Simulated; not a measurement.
# Collinear magnetic orders of TiNi

Wanted: the moments of TiNi and the energy of each order that was tried.

Main program and level: unnamed code; PBEsol; plane-wave spin-polarised DFT, collinear, default PAW files, self-consistent single point.

## 1. Starting point

It takes space group P2_1/m (No. 11, monoclinic). The conventional cell has a = 2.884 Å, b = 4.106 Å, c = 4.667 Å, α = 90.00°, β = 97.94°, γ = 90.00°. Ti has 7 Ni at 2.51 to 2.62 Å nearest. Ni has 7 Ti at 2.51 to 2.62 Å and 2 Ni at 2.61 Å nearest. Farther neighbours are not listed.

Structure file:

```cif
data_structure
_symmetry_space_group_name_H-M 'P2_1/m'
_symmetry_Int_Tables_number 11
_cell_length_a 2.8837
_cell_length_b 4.1062
_cell_length_c 4.6674
_cell_angle_alpha 90.000
_cell_angle_beta 97.938
_cell_angle_gamma 90.000
_cell_volume 54.74
loop_
_atom_site_label
_atom_site_type_symbol
_atom_site_symmetry_multiplicity
_atom_site_Wyckoff_symbol
_atom_site_fract_x
_atom_site_fract_y
_atom_site_fract_z
_atom_site_occupancy
Ti1 Ti 2 e 0.41130 0.75000 0.71840 1
Ni1 Ni 2 e 0.96130 0.25000 0.82520 1
```

## 2. Run 1 (ferro ++)

A self-consistent run from these starting moments shows which magnetic state they lead to.

All moments start parallel, the simplest order.

Input file input.yaml:

```yaml
crystal:
  lattice:
    - [2.8837, 0.0, 0.0]
    - [0.0, 4.1062, 0.0]
    - [-0.6445746915, 0.0, 4.6226773873]
  atoms:
    - { symbol: Ti, position: [0.4113, 0.75, 0.7184] }
    - { symbol: Ti, position: [0.5887, 0.25, 0.2816] }
    - { symbol: Ni, position: [0.9613, 0.25, 0.8252], spin: 1.0 }
    - { symbol: Ni, position: [0.0387, 0.75, 0.1748], spin: 1.0 }
magnetization:
  spin_polarized: true
kpoints:
  mp_grid: { grid: [12, 8, 8] }
hamiltonian:
  xc: pbesol
scf:
  occupations: { method: fermi_dirac, width: 0.1 }
  lower_state_search: "off"
checkpoint:
  write: ground.run
  compress: false
  write_wavefunctions: false
  write_every: 100000
```

Run with:

```sh
$ dft run input.yaml --threads 2 --pin off --max-ram 5120MiB --backend cpu --events-out ev --progress --plain --runs-dir out
```

Numbers of over 12 decimals in the logs are rounded to 6 here.

Output:

```text
Engine: dft, aarch64-unknown-linux-gnu
Pseudopotentials: kind: paw
Pseudopotential: Ti, paw, valence charge 12, recommended cutoff 420 eV (normal), Ti.paw
Pseudopotential: Ni, paw, valence charge 18, recommended cutoff 420 eV (normal), Ni.paw
Functional definition: PBEsol
  exchange = pbesol_x
  correlation = pbesol_c
Crystal: 4 atoms, lattice volume = 54.737 Å³
Basis set: ecut = 420 eV, 1059 PW (Γ)
Bands: 38, of which v1, the nominal top of the filled ones, is band 30 counted from 1 (29 counted from 0)
Symmetry: 4 space group operations
Space group: P21/m (ITA 11), of the structure as read, at distance tolerance 3.8e-5 Å
Magnetic group: BNS 11.50 (UNI 57), of the structure as read, at distance tolerance 3.8e-5 Å
k-points: 250 of 768
Non-local potential: Ti, projectors of the file, l = 0: 3, l = 1: 2, l = 2: 3, l = 3: 1
Non-local potential: Ni, projectors of the file, l = 0: 3, l = 1: 2, l = 2: 3, l = 3: 1
PAW form: soft (Blöchl's): semilocal exchange-correlation on the pseudo side does not see the compensation charge
PAW frozen core: Ti, regenerated for the run's functional, and the local potential with it (the file was generated under x = pbe(κ = 0.804, μ = 0.219515), c = pbe(β = 0.066725))
PAW frozen core: Ni, regenerated for the run's functional, and the local potential with it (the file was generated under x = pbe(κ = 0.804, μ = 0.219515), c = pbe(β = 0.066725))
PAW one-centre angular grid: Ti, 590 points (default); XC on 64 Gauss nodes
PAW one-centre angular grid: Ni, 590 points (default); XC on 64 Gauss nodes
Initial density: superposition of atomic densities (chi_scale 0.1, normalization cell)
Starting moments: Σ|m| = 2 μB on 2 of 4 sites
Initial wavefunctions: pseudopotential atomic-orbital guess
Functional: x = pbesol(κ = 0.804, μ = 0.123457), c = pbesol(β = 0.046)
SCF iter   1: F=—  HF=-16561.388207 eV  |F-HF|=—  |Δ(HF+E_count)|=         —  Δρ=1.33e-1 (↑5.22e-2 ↓1.33e-1)  dr2=1.65e1  dr2_m=2.31e0  M=0.298 μB ∫|m|=0.451 μB  β_m=0.30  ethr=3.10e-3  ⟨swp⟩=3.9  Hψ=58126  notcnv=0
preconditioner: auto → Kerker (q_TF=auto, 2.770 Å⁻¹)  [metal: Δε(μ)=0.003 eV  Ē_g=5.428 eV  σ=0.100 eV  W_gap=0.01  n_scr=20 (ndim 8)  ℏωp=26.6 eV  f_vac=0.000  D(μ)=2.45/eV (n_scr^D=20)]
spin=Collinear: Kerker preconditioning applied to the charge; magnetization (m = ρ↑ − ρ↓) channel mixes plain (no charge-response kernel on spin).
SCF iter   2: F=—  HF=-16560.035217 eV  |F-HF|=—  |Δ(HF+E_count)|=    1.35e0  Δρ=8.85e-2 (↑8.85e-2 ↓2.67e-2)  dr2=3.41e0  dr2_m=7.00e-1  M=0.435 μB ∫|m|=0.752 μB  β_m=0.30  ethr=3.10e-3  ⟨swp⟩=4.0  Hψ=43724  notcnv=0  defer=18
SCF iter   3: F=—  HF=-16559.659463 eV  |F-HF|=—  |Δ(HF+E_count)|=   3.76e-1  Δρ=6.15e-2 (↑2.72e-2 ↓6.15e-2)  dr2=2.92e0  dr2_m=7.17e-1  M=0.236 μB ∫|m|=0.469 μB  β_m=0.30  ethr=3.10e-3  ⟨swp⟩=2.0  Hψ=32661  notcnv=0
SCF iter   4: F=—  HF=-16559.395659 eV  |F-HF|=—  |Δ(HF+E_count)|=   2.64e-1  Δρ=3.94e-2 (↑3.94e-2 ↓1.56e-2)  dr2=5.82e-1  dr2_m=2.78e-1  M=0.318 μB ∫|m|=0.518 μB  β_m=0.30  ethr=3.10e-3  ⟨swp⟩=2.3  Hψ=29605  notcnv=0
SCF iter   5: F=—  HF=-16559.630727 eV  |F-HF|=—  |Δ(HF+E_count)|=   2.35e-1  Δρ=5.86e-2 (↑1.88e-2 ↓5.86e-2)  dr2=3.01e0  dr2_m=3.21e-1  M=0.147 μB ∫|m|=0.338 μB  β_m=0.30  ethr=9.71e-4  ⟨swp⟩=3.1  Hψ=40183  notcnv=0
SCF iter   6: F=—  HF=-16559.392178 eV  |F-HF|=—  |Δ(HF+E_count)|=   2.39e-1  Δρ=2.26e-2 (↑2.26e-2 ↓1.05e-2)  dr2=1.21e-1  dr2_m=1.30e-1  M=0.194 μB ∫|m|=0.363 μB  β_m=0.30  ethr=9.71e-4  ⟨swp⟩=2.8  Hψ=31757  notcnv=0
SCF iter   7: F=—  HF=-16559.391430 eV  |F-HF|=—  |Δ(HF+E_count)|=   7.48e-4  Δρ=1.44e-2 (↑1.38e-2 ↓1.44e-2)  dr2=1.45e-3  dr2_m=9.96e-2  M=0.147 μB ∫|m|=0.303 μB  β_m=0.30  ethr=2.02e-4  ⟨swp⟩=1.7  Hψ=23815  notcnv=0
SCF iter   8: F=—  HF=-16559.397877 eV  |F-HF|=—  |Δ(HF+E_count)|=   6.45e-3  Δρ=1.40e-2 (↑1.40e-2 ↓9.17e-3)  dr2=1.75e-2  dr2_m=6.64e-2  M=0.124 μB ∫|m|=0.266 μB  β_m=0.30  ethr=2.41e-6  ⟨swp⟩=2.0  Hψ=34273  notcnv=0
SCF iter   9: F=—  HF=-16559.400850 eV  |F-HF|=—  |Δ(HF+E_count)|=   2.97e-3  Δρ=1.08e-2 (↑8.95e-3 ↓1.08e-2)  dr2=2.43e-3  dr2_m=4.89e-2  M=0.098 μB ∫|m|=0.226 μB  β_m=0.30  ethr=2.41e-6  ⟨swp⟩=2.2  Hψ=29728  notcnv=0
Mixer restart at iter 9: flushing history
spin-set hold released at iteration 9 (site moments contracting): the magnetisation degrees of freedom join the quasi-Newton model from the next iteration; the mixer history was flushed
[...]
SCF iter  12: F=—  HF=-16559.407142 eV  |F-HF|=—  |Δ(HF+E_count)|=   2.13e-2  Δρ=6.07e-3 (↑6.07e-3 ↓5.52e-3)  dr2=9.37e-5  dr2_m=1.69e-2  M=0.055 μB ∫|m|=0.145 μB  β_m=0.48  ethr=1.40e-6  ⟨swp⟩=2.8  Hψ=41901  notcnv=0
SCF iter  13: F=—  HF=-16559.410763 eV  |F-HF|=—  |Δ(HF+E_count)|=   3.62e-3  Δρ=5.00e-4 (↑5.00e-4 ↓3.34e-4)  dr2=2.43e-4  dr2_m=3.05e-5  M=-0.006 μB ∫|m|=0.016 μB  β_m=0.74  ethr=1.56e-7  ⟨swp⟩=2.4  Hψ=38204  notcnv=0
SCF iter  14: F=—  HF=-16559.410786 eV  |F-HF|=—  |Δ(HF+E_count)|=   2.33e-5  Δρ=2.35e-4 (↑2.35e-4 ↓1.21e-4)  dr2=3.84e-5  dr2_m=7.12e-6  M=-0.004 μB ∫|m|=0.009 μB  β_m=0.87  ethr=1.56e-7  ⟨swp⟩=1.5  Hψ=20399  notcnv=0
SCF iter  15: F=—  HF=-16559.410794 eV  |F-HF|=—  |Δ(HF+E_count)|=   7.86e-6  Δρ=1.35e-4 (↑1.07e-4 ↓1.35e-4)  dr2=2.39e-5  dr2_m=5.50e-7  M=-0.002 μB ∫|m|=0.002 μB  β_m=0.94  ethr=6.41e-8  ⟨swp⟩=1.5  Hψ=22406  notcnv=0
SCF iter  16: F=—  HF=-16559.410793 eV  |F-HF|=—  |Δ(HF+E_count)|=   9.30e-7  Δρ=3.90e-5 (↑1.88e-5 ↓3.90e-5)  dr2=1.51e-6  dr2_m=1.25e-7  M=-0.001 μB ∫|m|=0.001 μB  β_m=0.90  ethr=3.98e-8  ⟨swp⟩=1.0  Hψ=19009  notcnv=0
SCF iter  17: F=—  HF=-16559.410793 eV  |F-HF|=—  |Δ(HF+E_count)|=   2.15e-8  Δρ=2.07e-5 (↑2.07e-5 ↓1.69e-5)  dr2=6.57e-7  dr2_m=1.57e-8  M=-0.000 μB ∫|m|=0.000 μB  β_m=0.95  ethr=2.51e-9  ⟨swp⟩=2.2  Hψ=24574  notcnv=0
SCF iter  18: F=—  HF=-16559.410793 eV  |F-HF|=—  |Δ(HF+E_count)|=   2.16e-9  Δρ=1.34e-5 (↑1.28e-5 ↓1.34e-5)  dr2=2.59e-7  dr2_m=4.46e-9  M=-0.000 μB ∫|m|=0.000 μB  β_m=0.67  ethr=1.10e-9  ⟨swp⟩=1.0  Hψ=19000  notcnv=0
iter 19 did not close the SCF: its close was put off for a magnetic moment that had not settled (scf_convergence_deferred on its scf_iter line)
SCF iter  19: F=-16559.410793 eV  HF=-16559.410793 eV  |F-HF|=2.17e-8  |Δ(HF+E_count)|=   1.90e-8  Δρ=4.11e-6 (↑3.45e-6 ↓4.11e-6)  dr2=2.24e-8  dr2_m=9.43e-10  M=-0.000 μB ∫|m|=0.000 μB  β_m=0.84  ethr=1.67e-10  ⟨swp⟩=1.8  Hψ=41745  notcnv=0
SCF iter  20: F=-16559.410793 eV  HF=-16559.410793 eV  |F-HF|=6.00e-10  |Δ(HF+E_count)|=  2.73e-10  Δρ=7.34e-7 (↑5.80e-7 ↓7.34e-7)  dr2=6.76e-10  dr2_m=2.84e-11  M=-0.000 μB ∫|m|=0.000 μB  ethr=3.74e-11  ⟨swp⟩=1.1  Hψ=40085  notcnv=0
WARN: the starting moments were not kept: the SCF closed with an absolute magnetisation of 1.2e-5 μB, where they sum to 2 μB in size (2 sites). That is at most 0.1 of that sum. Measured as dr2_m measures the in/out step, that magnetisation stands 3.4e-11 eV from none, at or under the dr2_threshold of 1.0e-7 eV: it is no larger than a step whose dr2_m would equal this threshold. The system may hold no moment; this SCF [...]
SCF 1 converged in 20 iterations: F = -16559.410793 eV  dr2 = 6.76e-10
  greatest PAW one-centre occupation: 1.000 electrons in one spin orbital (limit 2), on the Ni atom at site 3 (counted from 0), in its partial waves of l = 1
SCF converged after 20 iterations
Magnetization: -0.0000 μB (30.0000 up, 30.0000 down)
Absolute magnetization: 0.0000 μB (∫|ρ↑−ρ↓|, with the PAW one-centre terms)
Spin contamination: 0.0000 ħ² per cell (⟨S²⟩ above its minimum at these occupations)
Per-site moments (μB) at R_I (Å): [(-3.3058534314770394e-6, 1.037371), (-3.3058534315244613e-6, 1.037371), (-9.323894097067531e-7, 1.037371), (-9.323894096784064e-7, 1.037371)]
Free energy (F): -16559.410793 eV
Harris-Foulkes:  -16559.410793 eV  (|F-HF|=6.00e-10)
Internal energy: -16559.283472 eV  (E = F + TS)
E sigma→0 (E₀):  -16559.347133 eV
Entropy (-TS):   -0.127321 eV (-31.830 meV/atom)
Fermi energy:    15.723788 eV
--- Per-component energies (eV) ---
  E_band       = -928.329077
  E_kinetic    = 1111.453746
  E_local      = -9482.746230  (includes V_loc(G=0)·N_el)
  E_nonlocal   = 1283.821447
  E_hartree    = 4001.579483
  E_xc         = -364.132561
  E_vxc        = -464.017768  (∫ρ·V_xc dr)
  E_paw        = -5230.118823  (= ΣΔE_a)
  E_vpaw       = -1380.002725  (= ΣTr[D̂ρ^β])
  E_aug_tail   = 0.001185  (compensation charges beyond the density's cutoff)
  E_ewald      = -7879.815065
  E_core_change = 0.673346  (= ΣΔE_core)
  E_smearing   = -0.127321  (= −TS)
  E_closure    = 0.000000  (closes the sum)
  Σ components = -16559.410793   (vs F -16559.410793, Δ=0.00e0)
```

Wall time 44 s (2 threads of Arm Neoverse V2, shared host); peak memory 0.85 GiB; 86 s of CPU time.

The column dr2 measures how far the density is from self-consistency, as an energy; F and HF (Harris–Foulkes) agree once it is small.

The site moment vanishes on all atoms.

The run ends non-magnetic by the rule used here (no moment over 0.15 μB; the largest is 0.000).

## 3. Run 2 (antiferro q=(1/2,1/2,1/2) +−+−)

Wavevectors q are in fractions of the reciprocal vectors of the first cell as typed.

Now an order with opposed moments, at the same cutoff and smearing.

The cell is doubled to 8 atoms to hold this order.

input.yaml, the sections that differ from step 2:

```yaml
crystal:
  lattice:
    - [5.7674, 0.0, 0.0]
    - [2.8837, 4.1062, 0.0]
    - [2.2391253085, 0.0, 4.6226773873]
  atoms:
    - { symbol: Ti, position: [0.47145, 0.75, 0.7184] }
    - { symbol: Ti, position: [0.97145, 0.75, 0.7184] }
    - { symbol: Ti, position: [0.02855, 0.25, 0.2816] }
    - { symbol: Ti, position: [0.52855, 0.25, 0.2816] }
    - { symbol: Ni, position: [0.94305, 0.25, 0.8252], spin: 1.0 }
    - { symbol: Ni, position: [0.44305, 0.25, 0.8252], spin: -1.0 }
    - { symbol: Ni, position: [0.55695, 0.75, 0.1748], spin: 1.0 }
    - { symbol: Ni, position: [0.05695, 0.75, 0.1748], spin: -1.0 }
kpoints:
  mp_grid: { grid: [8, 8, 7] }
output:
  write_density: true
  write_potential: true
  elf: true
  volumetric_format: npy
# magnetization, hamiltonian, scf, checkpoint: as in step 2
```

Output:

```text
[...]
Crystal: 8 atoms, lattice volume = 109.475 Å³
Basis set: ecut = 420 eV, 2139 PW (Γ)
Bands: 75, of which v1, the nominal top of the filled ones, is band 60 counted from 1 (59 counted from 0)
Symmetry: 2 space group operations
[...]
k-points: 226 of 448
[...]
Starting moments: Σ|m| = 4 μB on 4 of 8 sites
Starting magnetic order: antiferromagnet; a translation exchanges its spin sublattices: spin-degenerate at every k-point
[...]
SCF iter   1: F=—  HF=-33122.798890 eV  |F-HF|=—  |Δ(HF+E_count)|=         —  Δρ=9.95e-2 (↑9.95e-2 ↓9.95e-2)  dr2=3.29e1  dr2_m=4.38e0  M=0.000 μB ∫|m|=0.949 μB  β_m=0.30  ethr=3.10e-3  ⟨swp⟩=4.0  Hψ=48712  notcnv=0  defer=4
[...]
SCF iter  20: F=-33118.823258 eV  HF=-33118.823258 eV  |F-HF|=2.18e-11  |Δ(HF+E_count)|=  6.77e-10  Δρ=1.96e-7 (↑1.96e-7 ↓1.96e-7)  dr2=2.73e-11  dr2_m=2.21e-11  M=0.000 μB ∫|m|=0.000 μB  ethr=1.00e-12  ⟨swp⟩=2.0  Hψ=44109  notcnv=0
[...]
SCF 1 converged in 20 iterations: F = -33118.823258 eV  dr2 = 2.73e-11
[...]
SCF converged after 20 iterations
Magnetization: 0.0000 μB (60.0000 up, 60.0000 down)
Absolute magnetization: 0.0000 μB (∫|ρ↑−ρ↓|, with the PAW one-centre terms)
[...]
Per-site moments (μB) at R_I (Å): [(-1.9762368330011006e-6, 1.037371), (1.9762368330011006e-6, 1.037371), (-1.9762368329323377e-6, 1.037371), (1.9762368329323377e-6, 1.037371), (-1.0331547287862552e-6, 1.037371), (1.0331547287862552e-6, 1.037371), (-1.0331547289599236e-6, 1.037371), (1.0331547289599234e-6, 1.037371)]
Free energy (F): -33118.823258 eV
[...]
Internal energy: -33118.571698 eV  (E = F + TS)
E sigma→0 (E₀):  -33118.697478 eV
Entropy (-TS):   -0.251560 eV (-31.445 meV/atom)
Fermi energy:    15.724141 eV
[...]
--- Band table (eV; the first three rows and the last of 452) ---
  k-point 0 ↑: bands = [... 56 lower, 15.3054, 15.8650, 15.8650, 15.9222, 16.0445, 16.1164, 16.1698, 16.1698, ... 11 higher]
  k-point 1 ↑: bands = [... 56 lower, 15.2146, 15.4369, 15.4369, 15.9040, 16.0567, 16.0916, 16.2172, 16.2172, ... 11 higher]
  k-point 2 ↑: bands = [... 56 lower, 15.0952, 15.1495, 15.1495, 15.8924, 15.9214, 15.9214, 15.9946, 16.0878, ... 11 higher]
  k-point 225 ↓: bands = [... 56 lower, 14.6429, 14.6662, 15.4310, 15.5410, 16.1802, 16.2869, 16.3035, 16.4114, ... 11 higher]
```

Wall time 1.9 min (2 threads); peak memory 1.9 GiB; 3.9 min of CPU time.

The site moment vanishes on all atoms.

The run ends non-magnetic by the rule used here (no moment over 0.15 μB; the largest is 0.000), 0.209 meV an atom below the first run in free energy.

## 4. Results

| Property | Result |
| --- | --- |
| lowest state found | non-magnetic |
| starts that kept a moment | 0 of 2 |

**Reading.** None of the 2 starts keeps a moment, so these runs find no magnetism at this level; orders in larger cells may still exist. The runs' energies spread over 0.21 meV an atom.

To bear in mind: The k meshes of the cells are not all equivalent, which blurs small differences. Only free energies at a smearing of 0.1 eV are compared; with states at the Fermi level the differences shift at zero width. Only the starts of this study were tried, which is no proof of the ground state: further patterns and wavevectors are not in the ranking. The cell is a database entry; whether it is the phase that this substance takes at low temperature was not checked, so the results belong to this structure alone. The program's own search for lower states was off in the run that this rests on.

[Logs and program files are shortened in this print: banners, set-up blocks, solver, clock and traceback lines can be left out without a mark of their own.]

[Logs are printed without paths, hosts, clocks, repeated set-up lines and the standing remarks that a program may print on its own settings, such as how far it seeks lower states.]

[Hosts, paths, dates, database ids (printed as entryN), source tags and the programs' standing remarks are cut or masked in the printed files.]

[Where a cell is said to come from a database of computed structures, the database is the Materials Project.]
